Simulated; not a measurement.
Computed results, one entry a study.

```
! title: LaInO3 (Pnma): band gap by G0W0 on HSE06
! method: G0W0 on HSE06, plane waves, PAW (and 1 further level or step)
! program: unnamed code
! settings of one run: cutoff 420 eV, 2×2×2 k-mesh, default PAW, empty bands 436, screening cutoff 78 eV, screening contour deformation, QP bands (v4, c4)
! cost: 2 runs, 79 s in all on 1 × NVIDIA H100 80GB HBM3 with 8 threads of AMD EPYC 7R13 (Zen 3), shared host (the runs of this entry)
! notes: In doubt: masses and optical values from hybrid runs of this build are listed as unsure (in some of the runs), which bears on the screening that GW takes from such a start. Geometry: measured cell, ions relaxed with r2SCAN. Limits: f levels unsure; no spin-orbit coupling. The differences hold parts that these runs do not separate: finite bands, cutoffs and mesh, points of the zone that were not corrected, the start of G0W0, spin-orbit coupling missing from it, static nuclei, no electron-hole attraction, and what each experiment reads as the gap. How much each gives is not known from the steps shown.
! HSE06 gap over mesh and listed points: 4.373 eV, direct, at k = Γ
! G0W0@HSE06 gap over all 8 irreducible mesh points: 4.795 eV, direct, at k = Γ
! GW settings: 2×2×2 mesh, 436 empty bands, screening to 78 eV
! known limits: finite bands, screening cutoff and k mesh; no spin-orbit coupling in G0W0; d shells not analysed
CELL_PARAMETERS angstrom
5.94040 0.00000 0.00000
0.00000 8.21580 0.00000
0.00000 0.00000 5.72290
ATOMIC_POSITIONS crystal
La 0.94639 0.25000 0.01531
La 0.55361 0.75000 0.51531
La 0.44639 0.25000 0.48469
La 0.05361 0.75000 0.98469
In 0.00000 0.00000 0.50000
In 0.50000 0.00000 0.00000
In 0.50000 0.50000 0.00000
In 0.00000 0.50000 0.50000
O 0.04438 0.25000 0.61270
O 0.45562 0.75000 0.11270
O 0.54438 0.25000 0.88730
O 0.95562 0.75000 0.38730
O 0.19805 0.05936 0.19558
O 0.30195 0.94064 0.69558
O 0.69805 0.44064 0.30442
O 0.80195 0.55936 0.80442
O 0.80195 0.94064 0.80442
O 0.69805 0.05936 0.30442
O 0.30195 0.55936 0.69558
O 0.19805 0.44064 0.19558
```

```
! title: From LDA to G0W0: CaTiO3 (Perovskite)
! method: DFT, LDA, plane waves, PAW (and 1 further level or step)
! program: unnamed code
! settings of one run: cutoff 420 eV, 4×4×4 k-mesh, smearing width 0.02 eV, default PAW
! cost: 2 runs, 54 s in all on 1 × NVIDIA H100 80GB HBM3 with 8 threads of AMD EPYC 7R13 (Zen 3), shared host (the runs of this entry)
! notes: The cell and positions come from the Crystallography Open Database and are kept as given unless a step says otherwise. From 233 bands and 45 eV to 1012 bands and 150 eV the gap moves by 4.057 − 4.274 = −0.217 eV (rung by rung 4.274, 4.039, 4.057 eV); bands and screening cutoff rise together, so their parts are not told apart. An edge row is in doubt in the run with 233 bands, so no limit is drawn and it is not known.
! LDA gap over mesh and path: 2.337 eV, direct, at k = Γ
! G0W0@LDA gap over all 18 irreducible mesh points: 4.057 eV, direct, at k = Γ
! GW settings: 4×2×4 mesh, 932 empty bands, screening to 150 eV
! known limits: finite bands, screening cutoff and k mesh; no spin-orbit coupling in G0W0
CELL_PARAMETERS angstrom
5.44000 0.00000 0.00000
0.00000 7.63900 0.00000
0.00000 0.00000 5.38000
ATOMIC_POSITIONS crystal
Ca 0.03560 0.25000 0.00648
Ca 0.96440 0.75000 0.99352
Ca 0.46440 0.75000 0.50648
Ca 0.53560 0.25000 0.49352
Ti 0.50000 0.00000 0.00000
Ti 0.50000 0.50000 0.00000
Ti 0.00000 0.00000 0.50000
Ti 0.00000 0.50000 0.50000
O 0.98390 0.25000 0.57110
O 0.01610 0.75000 0.42890
O 0.51610 0.75000 0.07110
O 0.48390 0.25000 0.92890
O 0.28880 0.03730 0.28970
O 0.71120 0.53730 0.71030
O 0.21120 0.96270 0.78970
O 0.78880 0.46270 0.21030
O 0.71120 0.96270 0.71030
O 0.28880 0.46270 0.28970
O 0.78880 0.03730 0.21030
O 0.21120 0.53730 0.78970
```

[Paths, hosts, dates, memory and timing lines, banners, echoed tables and standing remarks are left out of the program output.]

[Logs are printed without paths, hosts, clocks, repeated set-up lines and the standing remarks that a program may print on its own settings, such as how far it seeks lower states.]

[Runs of the session that timed out or met a known fault of the program may be left out.]

[Cells called generated may have been cut or substituted from an entry of the Crystallography Open Database or the Materials Project.]

[Hosts, paths, dates, database ids (printed as entryN), source tags and the programs' standing remarks are cut or masked in the printed files.]
